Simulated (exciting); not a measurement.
Consider TlI, space group Pm-3m.

```
Tl I
1.0
     4.19800    0.00000    0.00000
     0.00000    4.19800    0.00000
     0.00000    0.00000    4.19800
Tl I
1 1
Direct
  0.00000 0.00000 0.00000
  0.50000 0.50000 0.50000
```

Absorber: atom 2, with 8 Tl at 3.64 Å (cubic, site symmetry m-3m). Method: exciting, all-electron LAPW+lo, LDA, exchange and screened direct term (singlet BSE), 4×4×4 shifted k points, 27 conduction bands, |G+q| up to 3 bohr⁻¹ (2 in the exchange term), full RPA screening with nempty = 53, Lorentzian half width 1.54 eV.

The database entry behind the starting cell differs from later determinations by our own check (0.1 to 0.3 % short, probably kX units), so it need not match the best structure at ambient conditions.

Question: Predict the I L₃ near-edge structure at this level.

Bound core exciton? Undecided on this mesh: the first bright state (over 5 % of the brightest) lies at 0.16 eV from the Kohn–Sham onset and at -0.10 eV from the lowest bare transition of its own mesh; weaker or dark states reach down to -0.06 eV. Maxima (height): 7.4 eV (1.00).

Energy from the Kohn–Sham onset, core level to the lowest empty state found on the meshes used; Im ε in relative units:

```
E (eV)  Im ε
  -8.5  0.03
  -8.0  0.03
  -7.5  0.03
  -7.0  0.03
  -6.5  0.04
  -6.0  0.04
  -5.5  0.04
  -5.0  0.05
  -4.5  0.05
  -4.0  0.06
  -3.5  0.06
  -3.0  0.07
  -2.5  0.08
  -2.0  0.09
  -1.5  0.11
  -1.0  0.13
  -0.5  0.16
   0.0  0.20
   0.5  0.23
   1.0  0.27
   1.5  0.30
   2.0  0.32
   2.5  0.36
   3.0  0.40
   3.5  0.45
   4.0  0.52
   4.5  0.60
   5.0  0.67
   5.5  0.74
   6.0  0.82
   6.5  0.92
   7.0  0.99
   7.5  1.00
   8.0  0.97
   8.5  0.94
   9.0  0.92
   9.5  0.90
  10.0  0.89
  10.5  0.88
  11.0  0.87
  11.5  0.86
  12.0  0.85
  12.5  0.84
  13.0  0.83
  13.5  0.83
  14.0  0.83
  14.5  0.83
  15.0  0.81
  15.5  0.79
  16.0  0.76
  16.5  0.73
  17.0  0.70
  17.5  0.68
  18.0  0.65
```

Binding energies aren't converged on 64 k points, and fine structure above the first lines is partly noise of the mesh. The kernel cutoff is low for a compact core orbital, so the effect of exchange is a lower bound. The zero comes from the unshifted 4×4×4 ground-state mesh; it is exact only where the band minimum lies on that mesh. The conduction states carry no spin here, so the exchange coupling to the spinor core hole is only partly held. This core level is treated alone, with no coupling to its spin–orbit partner. The Kohn–Sham onset, 4471 eV, is no photon energy (tabulated edge of the element: 4557 eV): the scale needs a rigid shift. No quasiparticle correction widens the gap or stretches the bands. Vibrations and energy-dependent lifetimes are left out. The structure is a published determination, not relaxed.

Wall times in the study that this comes from, which may hold more runs than are used here (exciting, LDA, LAPW, TlI, 2 atoms, k-mesh 4×4×4), all on 4 MPI ranks of Arm Neoverse N1, shared host:

| run | empty bands | runs | wall time |
| --- | --- | --- | --- |
| SCF | – | 2 | 39 to 44 s each |
| core-level BSE | 27 | 1 | 26 min |

Each time is that of one step. Some steps read the files of earlier runs, which need not all be listed here.

[Banner, clock and machine lines of the logs are left out without a mark of their own.]

[Logs are printed without paths, hosts, clocks, repeated set-up lines and the standing remarks that a program may print on its own settings, such as how far it seeks lower states.]

[Hosts, paths, dates, database ids (printed as entryN), source tags and the programs' standing remarks are cut or masked in the printed files.]
